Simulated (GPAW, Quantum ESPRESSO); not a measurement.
## NaHO (Cmcm): the O K absorption edge

Aim: the O K edge of NaHO (Cmcm) by two routes, a Lanczos recursion (XSpectra) and a sum over empty bands (GPAW), to see which features are robust.

Method: core-hole supercells, plane-wave PAW LDA (first program; GPAW 26.7.0 follows as the second), in Quantum ESPRESSO 7.5.

Report form: the programs' logs are mostly left out.

## Step 1: The structure

It takes space group Cmcm (No. 63, orthorhombic). The conventional cell has a = 3.369 Å, b = 10.903 Å, c = 3.353 Å, α = 90.00°, β = 90.00°, γ = 90.00°. Na has 5 O at 2.28 to 2.40 Å nearest. O has 1 H at 0.97 Å and 5 Na at 2.28 to 2.40 Å nearest. Nearest to H lie 1 O at 0.97 Å. Farther neighbours and most contacts between anions are not listed.

## Step 2: Ground state of the crystal (Quantum ESPRESSO)

A plain self-consistent run shows whether there is a gap, which decides the set-up of the core-hole run.

The PAW data sets are made with ld1.x, with reconstruction data.

Input file scf.in:

```
&control
   calculation='scf', prefix='x', pseudo_dir='../pp', outdir='tmp', tprnfor=.true.
/
&system
   ibrav=0, nat=6, ntyp=4, nbnd=20
   ecutwfc=62, ecutrho=360
   occupations='smearing', smearing='mv', degauss=0.015
/
&electrons
   conv_thr=6.0e-08, electron_maxstep=120
   mixing_beta=0.5
/
ATOMIC_SPECIES
Na 1.0 Na.lda-spnl-kjpaw.UPF
O3 1.0 O.lda-n-kjpaw.UPF
O 1.0 O.lda-n-kjpaw.UPF
H 1.0 H.lda-n-kjpaw.UPF
CELL_PARAMETERS angstrom
  1.68429369 -5.45125842 0.00000000
  1.68429369 5.45125842 0.00000000
  0.00000000 0.00000000 3.35314460
ATOMIC_POSITIONS crystal
Na   0.66068900 0.33931100 0.25000000
Na   0.33931100 0.66068900 0.75000000
O3   0.13047435 0.86952565 0.75000000
O    0.86952565 0.13047435 0.25000000
H    0.95804366 0.04195634 0.25000000
H    0.04195634 0.95804366 0.75000000
K_POINTS automatic
8 8 8 0 0 0
```

The run is started by

```console
> OMP_NUM_THREADS=1 mpirun --oversubscribe --bind-to none -np 4 pw.x -nk 4 -in scf.in > scf.out
```

The job ended after 55 s (4 MPI ranks of Arm Neoverse V1, shared host; peak memory 0.12 GiB).

Absorbing atoms carry a label of their own (element plus a letter or digit), as the spectrum program needs them as separate species.

The mesh shows a gap of 2.89 eV, so the hole is first treated in a charged cell, without the excited electron.

## Step 3: Spectrum without a core hole, O atom 3 (Quantum ESPRESSO)

This cheap baseline ignores the attraction of the hole: it shows the absorber's empty states as they are in the ground state.

The absorber has 1 H at 0.97 Å, 1 Na at 2.28 Å and 4 Na at 2.40 Å (distorted octahedral, site symmetry m2m).

Input file xspectra.in:

```
&input_xspectra
   calculation='xanes_dipole', edge='K'
   prefix='x', outdir='tmp', xiabs=2, xe0=3.0295
   xonly_plot=.false., x_save_file='xanes.sav'
   xniter=3000, xcheck_conv=20, xerror=0.005
   xcoordcrys=.false., xepsilon(1)=1, xepsilon(2)=0, xepsilon(3)=0
/
&plot
   xnepoint=413, xemin=-10, xemax=45, terminator=.true., cut_occ_states=.true.
   xgamma=0.4
/
&pseudos
   filecore='../O.wfc'
/
&cut_occ
   cut_desmooth=0.1, cut_stepl=0.05, cut_stepu=0.05, cut_ierror=1e-5
/
7 7 7 0 0 0
```

The run is started by

```console
> OMP_NUM_THREADS=1 mpirun --oversubscribe --bind-to none -np 4 xspectra.x -nk 4 -in xspectra.in > xspectra.out
```

Wall time 6 min (4 MPI ranks); peak memory 0.09 GiB.

The O K spectrum, O atom 3, no core hole (energy from the lowest empty level; intensity scaled to a mean of 1 over the first 20 eV; the points at xe0, where the cut of filled states can leave a spike, are interpolated; polarised curves are means over the symmetry-equivalent atoms):

| E (eV) | isotropic | ε ∥ x | ε ∥ y | ε ∥ z |
| --- | --- | --- | --- | --- |
| -2.00 | 0.04 | 0.03 | 0.05 | 0.03 |
| -1.25 | 0.05 | 0.04 | 0.07 | 0.04 |
| -0.50 | 0.07 | 0.05 | 0.10 | 0.06 |
| 0.25 | 0.14 | 0.10 | 0.22 | 0.11 |
| 1.00 | 0.32 | 0.21 | 0.52 | 0.23 |
| 1.75 | 0.56 | 0.39 | 0.85 | 0.43 |
| 2.50 | 0.67 | 0.49 | 0.99 | 0.53 |
| 3.25 | 0.86 | 0.65 | 1.20 | 0.74 |
| 4.00 | 0.93 | 0.81 | 1.21 | 0.75 |
| 4.75 | 1.06 | 0.88 | 1.44 | 0.85 |
| 5.50 | 1.10 | 0.75 | 1.57 | 0.97 |
| 6.25 | 1.81 | 1.18 | 2.34 | 1.92 |
| 7.00 | 1.89 | 1.55 | 2.47 | 1.64 |
| 7.75 | 1.97 | 2.02 | 1.94 | 1.96 |
| 8.50 | 1.10 | 1.16 | 1.12 | 1.00 |
| 9.25 | 0.69 | 0.67 | 0.74 | 0.66 |
| 10.00 | 0.62 | 0.74 | 0.65 | 0.48 |
| 10.75 | 0.90 | 1.26 | 0.82 | 0.62 |
| 11.50 | 0.86 | 1.23 | 0.63 | 0.71 |
| 12.25 | 0.70 | 0.83 | 0.57 | 0.68 |
| 13.00 | 1.03 | 1.05 | 1.01 | 1.03 |
| 13.75 | 1.37 | 1.24 | 1.41 | 1.45 |
| 14.50 | 1.12 | 0.69 | 1.64 | 1.03 |
| 15.25 | 1.14 | 0.57 | 1.79 | 1.05 |
| 16.00 | 1.00 | 0.65 | 1.32 | 1.03 |
| 16.75 | 0.84 | 0.62 | 1.11 | 0.79 |
| 17.50 | 0.83 | 0.66 | 1.07 | 0.77 |
| 18.25 | 1.09 | 0.88 | 1.40 | 1.01 |
| 19.00 | 1.18 | 1.02 | 1.51 | 1.02 |
| 19.75 | 1.16 | 1.29 | 1.23 | 0.96 |
| 20.50 | 1.04 | 1.38 | 1.03 | 0.70 |
| 21.25 | 1.08 | 1.13 | 1.21 | 0.92 |
| 22.00 | 1.05 | 0.91 | 1.33 | 0.91 |
| 22.75 | 1.07 | 0.88 | 1.46 | 0.87 |
| 23.50 | 0.97 | 0.71 | 1.20 | 1.01 |
| 24.25 | 0.74 | 0.64 | 0.74 | 0.83 |
| 25.00 | 0.68 | 0.69 | 0.71 | 0.65 |
| 25.75 | 0.67 | 0.86 | 0.55 | 0.62 |
| 26.50 | 0.59 | 0.65 | 0.53 | 0.60 |
| 27.25 | 0.49 | 0.42 | 0.54 | 0.51 |
| 28.00 | 0.47 | 0.36 | 0.59 | 0.47 |
| 28.75 | 0.47 | 0.38 | 0.54 | 0.48 |
| 29.50 | 0.48 | 0.49 | 0.50 | 0.46 |
| 30.25 | 0.45 | 0.44 | 0.42 | 0.49 |
| 31.00 | 0.46 | 0.41 | 0.36 | 0.60 |
| 31.75 | 0.52 | 0.49 | 0.38 | 0.69 |

Main maxima below 24 eV (height): 3.1 eV (0.89), 6.4 eV (1.85), 7.6 eV (2.00), 13.7 eV (1.40), 15.0 eV (1.17), 18.6 eV (1.23) and 21.1 eV (1.09). A K edge sees empty p states on the absorber.

## Step 4: Another broadening

The final state's lifetime shortens with energy, so measured features broaden above the edge; the saved Lanczos coefficients are redrawn with a width that grows.

Input file xspectra_plot.in:

```
&input_xspectra
   calculation='xanes_dipole', edge='K'
   prefix='x', outdir='tmp', xiabs=2, xe0=3.0295
   xonly_plot=.true., x_save_file='xanes.sav'
   xniter=3000, xcheck_conv=20, xerror=0.005
   xcoordcrys=.false., xepsilon(1)=1, xepsilon(2)=0, xepsilon(3)=0
/
&plot
   xnepoint=413, xemin=-10, xemax=45, terminator=.true., cut_occ_states=.true.
   gamma_mode='variable', gamma_energy(1)=4, gamma_energy(2)=25, gamma_value(1)=0.3, gamma_value(2)=2.5
/
&pseudos
   filecore='../O.wfc'
/
&cut_occ
   cut_desmooth=0.1, cut_stepl=0.05, cut_stepu=0.05, cut_ierror=1e-5
/
7 7 7 0 0 0
```

The run is started by

```console
> OMP_NUM_THREADS=1 xspectra.x -in xspectra_plot.in > xspectra_plot.out
```

The job ended after 16 s (1 MPI rank; peak memory 0.05 GiB).

With a Lorentzian half width 0.3 eV up to 4 eV, rising linearly to 2.5 eV at 25 eV (counted from xe0, 1.4 eV below the zero used here), the maxima are 2.2 eV (0.73), 3.1 eV (0.95), 7.1 eV (1.75), 14.1 eV (1.09) and 19.1 eV (1.02).

## Step 5: Supercell without a hole, the energy reference (Quantum ESPRESSO)

The photon energy needs a difference of total energies, so the cell and mesh of the coming hole run are first run without a hole.

Input file scf.in:

```
&control
   calculation='scf', prefix='x', pseudo_dir='../pp', outdir='tmp', tprnfor=.true.
/
&system
   ibrav=0, nat=24, ntyp=3, nbnd=68
   ecutwfc=62, ecutrho=360
   occupations='fixed'
/
&electrons
   conv_thr=2.4e-07, electron_maxstep=120
   mixing_beta=0.5
/
ATOMIC_SPECIES
Na 1.0 Na.lda-spnl-kjpaw.UPF
O 1.0 O.lda-n-kjpaw.UPF
H 1.0 H.lda-n-kjpaw.UPF
CELL_PARAMETERS angstrom
  1.68429369 -5.45125842 3.35314460
  1.68429369 5.45125842 3.35314460
  -6.73717477 0.00000000 0.00000000
ATOMIC_POSITIONS crystal
Na   0.28568900 0.96431100 0.81250000
Na   0.78568900 0.46431100 0.06250000
Na   0.28568900 0.96431100 0.31250000
Na   0.78568900 0.46431100 0.56250000
Na   0.21431100 0.53568900 0.93750000
Na   0.71431100 0.03568900 0.18750000
Na   0.21431100 0.53568900 0.43750000
Na   0.71431100 0.03568900 0.68750000
O    0.00547435 0.74452565 0.93750000
O    0.50547435 0.24452565 0.18750000
O    0.00547435 0.74452565 0.43750000
O    0.50547435 0.24452565 0.68750000
O    0.49452565 0.75547435 0.81250000
O    0.99452565 0.25547435 0.06250000
O    0.49452565 0.75547435 0.31250000
O    0.99452565 0.25547435 0.56250000
H    0.58304366 0.66695634 0.81250000
H    0.08304366 0.16695634 0.06250000
H    0.58304366 0.66695634 0.31250000
H    0.08304366 0.16695634 0.56250000
H    0.91695634 0.83304366 0.93750000
H    0.41695634 0.33304366 0.18750000
H    0.91695634 0.83304366 0.43750000
H    0.41695634 0.33304366 0.68750000
K_POINTS automatic
3 3 3 0 0 0
```

The run is started by

```console
> OMP_NUM_THREADS=1 mpirun --oversubscribe --bind-to none -np 4 pw.x -nk 4 -in scf.in > scf.out
```

It took 2.7 min on 4 MPI ranks; peak memory 0.32 GiB; 11 min of CPU time.

Reference energy: -51628.038 eV with the cores included.

## Step 6: The atom with a core hole (Quantum ESPRESSO)

The final state has one core electron fewer, so a PAW data set is made for an atom with that hole.

Input file O.lda-n-kjpaw-1sch.ld1.in:

```
&input
   title='O', zed=8., rel=1, iswitch=3, dft='PZ',
   config='1s1 2s2 2p5'
/
&inputp
   file_pseudopw='O.lda-n-kjpaw-1sch.UPF', author='',
   lpaw=.true.,
   pseudotype=3,
   lloc=-1,
   rcloc=1.1,
   which_augfun='PSQ',
   rmatch_augfun_nc=.true.,
   nlcc=.true.,
   new_core_ps=.true.,
   rcore=0.7,
   tm=.true.,
   zval=7,
   lgipaw_reconstruction=.true., use_paw_as_gipaw=.true.
/
4
2S  1  0  2.00  0.00  1.00  1.30  0.0
2S  1  0  0.00  1.00  1.00  1.30  0.0
2P  2  1  5.00  0.00  0.90  1.35  0.0
2P  2  1  0.00  0.05  0.90  1.35  0.0
```

The run is started by

```console
> ld1.x < O.lda-n-kjpaw-1sch.ld1.in > O.lda-n-kjpaw-1sch.ld1.out
```

Elapsed: 0.64 s, on 1 MPI rank; peak memory 0.12 GiB.

Removing the core electron and adding it to the valence shell costs the free atom 530.6 eV.

## Step 7: Supercell with FCH, O atom 3 (Quantum ESPRESSO)

The holes are 6.6 Å apart. The excited electron is left out and a uniform background balances the charge.

Edit scf.in of step 5 so:

```diff
@@ -4,5 +4,6 @@
 &system
-   ibrav=0, nat=24, ntyp=3, nbnd=68
+   ibrav=0, nat=24, ntyp=4, nbnd=68
    ecutwfc=62, ecutrho=360
    occupations='fixed'
+   tot_charge=1
 /
@@ -14,2 +15,3 @@
 Na 1.0 Na.lda-spnl-kjpaw.UPF
+O0 1.0 O.lda-n-kjpaw-1sch.UPF
 O 1.0 O.lda-n-kjpaw.UPF
@@ -29,3 +31,3 @@
 Na   0.71431100 0.03568900 0.68750000
-O    0.00547435 0.74452565 0.93750000
+O0   0.00547435 0.74452565 0.93750000
 O    0.50547435 0.24452565 0.18750000
```

The run is started by

```console
> OMP_NUM_THREADS=1 mpirun --oversubscribe --bind-to none -np 4 pw.x -nk 4 -in scf.in > scf.out
```

Elapsed: 2.2 min, on 4 MPI ranks; peak memory 0.31 GiB.

Energy with the hole: -51097.543 eV, cores included.

## Step 8: Spectrum with FCH, O atom 3 (Quantum ESPRESSO)

The Lanczos recursion gives the spectrum without computing empty bands; each polarisation needs a run of its own on the full k mesh. xe0 is set between filled and empty states, and states below it are cut. The file of filecore holds the core orbital, taken from the hole-free data set.

Edit xspectra.in of step 3 so:

```diff
@@ -2,3 +2,3 @@
    calculation='xanes_dipole', edge='K'
-   prefix='x', outdir='tmp', xiabs=2, xe0=3.0295
+   prefix='x', outdir='tmp', xiabs=2, xe0=2.981
    xonly_plot=.false., x_save_file='xanes.sav'
@@ -17,2 +17,2 @@
 /
-7 7 7 0 0 0
+4 4 4 0 0 0
```

xspectra_1.in, as its differences from xspectra.in of step 8:

```diff
@@ -5,3 +5,3 @@
    xniter=3000, xcheck_conv=20, xerror=0.005
-   xcoordcrys=.false., xepsilon(1)=1, xepsilon(2)=0, xepsilon(3)=0
+   xcoordcrys=.false., xepsilon(1)=0, xepsilon(2)=1, xepsilon(3)=0
 /
```

xspectra_2.in, as its differences from xspectra_1.in of step 8:

```diff
@@ -5,3 +5,3 @@
    xniter=3000, xcheck_conv=20, xerror=0.005
-   xcoordcrys=.false., xepsilon(1)=0, xepsilon(2)=1, xepsilon(3)=0
+   xcoordcrys=.false., xepsilon(1)=0, xepsilon(2)=0, xepsilon(3)=1
 /
```

The run is started by

```console
> OMP_NUM_THREADS=1 mpirun --oversubscribe --bind-to none -np 4 xspectra.x -nk 4 -in xspectra.in > xspectra.out
```

It took 14 min on 4 MPI ranks; peak memory 0.17 GiB; 57 min of CPU time.

The O K spectrum, O atom 3, full core hole (charged cell) (energy from the lowest empty level; intensity scaled to a mean of 1 over the first 20 eV; the points at xe0, where the cut of filled states can leave a spike, are interpolated; polarised curves are means over the symmetry-equivalent atoms):

| E (eV) | isotropic | ε ∥ x | ε ∥ y | ε ∥ z |
| --- | --- | --- | --- | --- |
| -2.0 | 0.06 | 0.03 | 0.12 | 0.03 |
| -1.0 | 0.11 | 0.04 | 0.25 | 0.04 |
| 0.0 | 0.33 | 0.06 | 0.86 | 0.06 |
| 1.0 | 1.36 | 0.13 | 3.84 | 0.12 |
| 2.0 | 0.69 | 0.35 | 1.31 | 0.40 |
| 3.0 | 1.04 | 0.72 | 1.59 | 0.80 |
| 4.0 | 1.28 | 1.04 | 1.91 | 0.88 |
| 5.0 | 1.50 | 0.95 | 2.66 | 0.90 |
| 6.0 | 1.51 | 1.24 | 1.70 | 1.60 |
| 7.0 | 1.39 | 1.61 | 1.22 | 1.34 |
| 8.0 | 0.96 | 1.07 | 0.77 | 1.04 |
| 9.0 | 0.54 | 0.56 | 0.57 | 0.50 |
| 10.0 | 0.51 | 0.57 | 0.54 | 0.40 |
| 11.0 | 0.93 | 1.44 | 0.80 | 0.56 |
| 12.0 | 0.78 | 0.69 | 0.83 | 0.84 |
| 13.0 | 1.15 | 0.81 | 1.52 | 1.14 |
| 14.0 | 1.33 | 0.84 | 1.88 | 1.27 |
| 15.0 | 0.88 | 0.46 | 1.34 | 0.85 |
| 16.0 | 0.74 | 0.53 | 0.93 | 0.76 |
| 17.0 | 0.76 | 0.72 | 0.80 | 0.77 |
| 18.0 | 0.90 | 1.00 | 0.98 | 0.72 |
| 19.0 | 0.98 | 1.04 | 1.00 | 0.89 |
| 20.0 | 0.95 | 1.17 | 0.94 | 0.73 |
| 21.0 | 0.83 | 0.87 | 0.93 | 0.68 |
| 22.0 | 0.78 | 0.66 | 0.93 | 0.76 |
| 23.0 | 0.69 | 0.55 | 0.79 | 0.75 |
| 24.0 | 0.54 | 0.42 | 0.49 | 0.71 |
| 25.0 | 0.47 | 0.55 | 0.39 | 0.46 |
| 26.0 | 0.51 | 0.67 | 0.37 | 0.48 |
| 27.0 | 0.41 | 0.40 | 0.36 | 0.47 |
| 28.0 | 0.38 | 0.31 | 0.43 | 0.41 |
| 29.0 | 0.40 | 0.36 | 0.44 | 0.42 |
| 30.0 | 0.43 | 0.45 | 0.38 | 0.45 |
| 31.0 | 0.47 | 0.43 | 0.35 | 0.64 |
| 32.0 | 0.50 | 0.51 | 0.40 | 0.58 |

Main maxima below 24 eV (height): 1.0 eV (1.39), 2.6 eV (1.10), 4.7 eV (1.56), 6.5 eV (1.73), 13.6 eV (1.48) and 18.5 eV (1.07). 

The hole costs E(hole) − E(ground) = 530.49 eV, and the lowest empty level of the hole cell lies at 4.08 eV, which puts the zero at 534.58 eV. One term is added: -8.83 eV, since the hole is spin-paired here and a spin-polarised one costs that much less in the free atom (computed apart). The photon energy is then 525.75 eV. The functional and the charged cell's background leave an error in such absolute values: in the free atom LDA prices this hole 4.1 eV below PBE (computed apart), and PBE is itself good to a few eV.

## Step 9: Another broadening

Edit xspectra_plot.in of step 4 so:

```diff
@@ -2,3 +2,3 @@
    calculation='xanes_dipole', edge='K'
-   prefix='x', outdir='tmp', xiabs=2, xe0=3.0295
+   prefix='x', outdir='tmp', xiabs=2, xe0=2.981
    xonly_plot=.true., x_save_file='xanes.sav'
@@ -17,2 +17,2 @@
 /
-7 7 7 0 0 0
+4 4 4 0 0 0
```

The run is started by

```console
> OMP_NUM_THREADS=1 xspectra.x -in xspectra_plot.in > xspectra_plot.out
```

Wall time 6.3 s (1 MPI rank); peak memory 0.05 GiB.

With a Lorentzian half width 0.3 eV up to 4 eV, rising linearly to 2.5 eV at 25 eV (counted from xe0, 1.1 eV below the zero used here), the maxima are 1.0 eV (1.71), 2.6 eV (1.21), 4.7 eV (1.55), 6.4 eV (1.55) and 13.6 eV (1.05).

## Step 10: Supercell with XCH, O atom 3 (Quantum ESPRESSO)

The holes are 6.6 Å apart. The excited electron is kept in the cell, where it fills the lowest empty states and screens the hole.

Changed against the first core-hole run: core hole to XCH.

Edit scf.in of step 7 so:

```diff
@@ -4,6 +4,5 @@
 &system
-   ibrav=0, nat=24, ntyp=4, nbnd=68
+   ibrav=0, nat=24, ntyp=4, nbnd=80
    ecutwfc=62, ecutrho=360
-   occupations='fixed'
-   tot_charge=1
+   occupations='smearing', smearing='gaussian', degauss=0.003
 /
```

The run is started by

```console
> OMP_NUM_THREADS=1 mpirun --oversubscribe --bind-to none -np 4 pw.x -nk 4 -in scf.in > scf.out
```

The job ended after 2.1 min (4 MPI ranks; peak memory 0.39 GiB; 8.6 min of CPU time).

Energy with the hole: -51092.683 eV, cores included.

## Step 11: Excitation energy, O atom 3 (Quantum ESPRESSO)

With the excited electron kept in the cell the system stays neutral, and the energy difference is an excitation energy by itself. In a small cell that electron takes up a good share of the lowest empty band, or all of one, which shifts the value from the true onset.

The total-energy difference is 535.35 eV. With the free-atom term of -8.83 eV for this edge, the photon energy is 526.52 eV.

## Step 12: Ground state of the crystal (GPAW)

The second program starts from its own ground state, on the same cell and functional.

Input file scf.py:

```python
import numpy as np
from ase import Atoms
from ase.parallel import parprint, paropen
from gpaw import GPAW, PW, FermiDirac, Mixer, MixerDif, setup_paths
from gpaw.test import gen
setup_paths.insert(0, '.')
gen('O', name='nch1s', xcname='LDA', corehole=(1, 0, 0), write_xml=True)
from gpaw.mpi import world
world.barrier()

atoms = Atoms('Na2O2H2',
    cell=[[1.68429369, -5.45125842, 0],
     [1.68429369, 5.45125842, 0],
     [0, 0, 3.3531446]],
    scaled_positions=[[0.660689, 0.339311, 0.25],
     [0.339311, 0.660689, 0.75],
     [0.13047435, 0.86952565, 0.75],
     [0.86952565, 0.13047435, 0.25],
     [0.95804366, 0.04195634, 0.25],
     [0.04195634, 0.95804366, 0.75]],
    pbc=True)
atoms.calc = calc = GPAW(legacy_gpaw=True, mode=PW(500, force_complex_dtype=True), xc='LDA', setups={2: 'nch1s'},
    kpts={'size': (8, 8, 7), 'gamma': True}, occupations=FermiDirac(0.05),
    charge=0, mixer=Mixer(0.1, 5, 50), maxiter=150,
    convergence={'density': 0.0001, 'eigenstates': 1e-6}, txt='scf.txt')
energy = atoms.get_potential_energy() + calc.get_reference_energy()
ef = calc.get_fermi_level()
out = dict(energy=energy, fermi=ef, forces=atoms.get_forces().tolist())
parprint(f'all-electron energy {energy:.4f} eV, Fermi level {ef:.4f} eV')
ev = np.array([[calc.get_eigenvalues(k, s) for k in range(len(calc.get_ibz_k_points()))] for s in range(calc.get_number_of_spins())])
out['homo'], out['lumo'], out['counts'] = ev[ev < ef].max(), ev[ev > ef].min(), sorted(set((ev < ef).sum((0, 2)).tolist()))
out['filled'] = (ev[:, 0] < ef).sum(1).tolist()
import json
with paropen('out.json', 'w') as f:
    json.dump(out, f)
```

The run is started by

```console
> OMP_NUM_THREADS=1 mpirun -n 4 gpaw python scf.py
```

The mesh shows a gap of 2.89 eV, so the hole is first treated in a charged cell, without the excited electron.

(Continued in part 2 of 3.)

[Logs are printed without paths, hosts, clocks, repeated set-up lines and the standing remarks that a program may print on its own settings, such as how far it seeks lower states.]

[Hosts, paths, dates, database ids (printed as entryN), source tags and the programs' standing remarks are cut or masked in the printed files.]

[Lists of maxima count a maximum above −3 eV only where it reaches 4 % of the highest in the window and stands out from its surroundings by 2 % of it (1.5 % where it reaches 55 %); shoulders and weaker maxima are passed over, and of the rest the first, up to two pre-edge ones and the few strongest are named.]
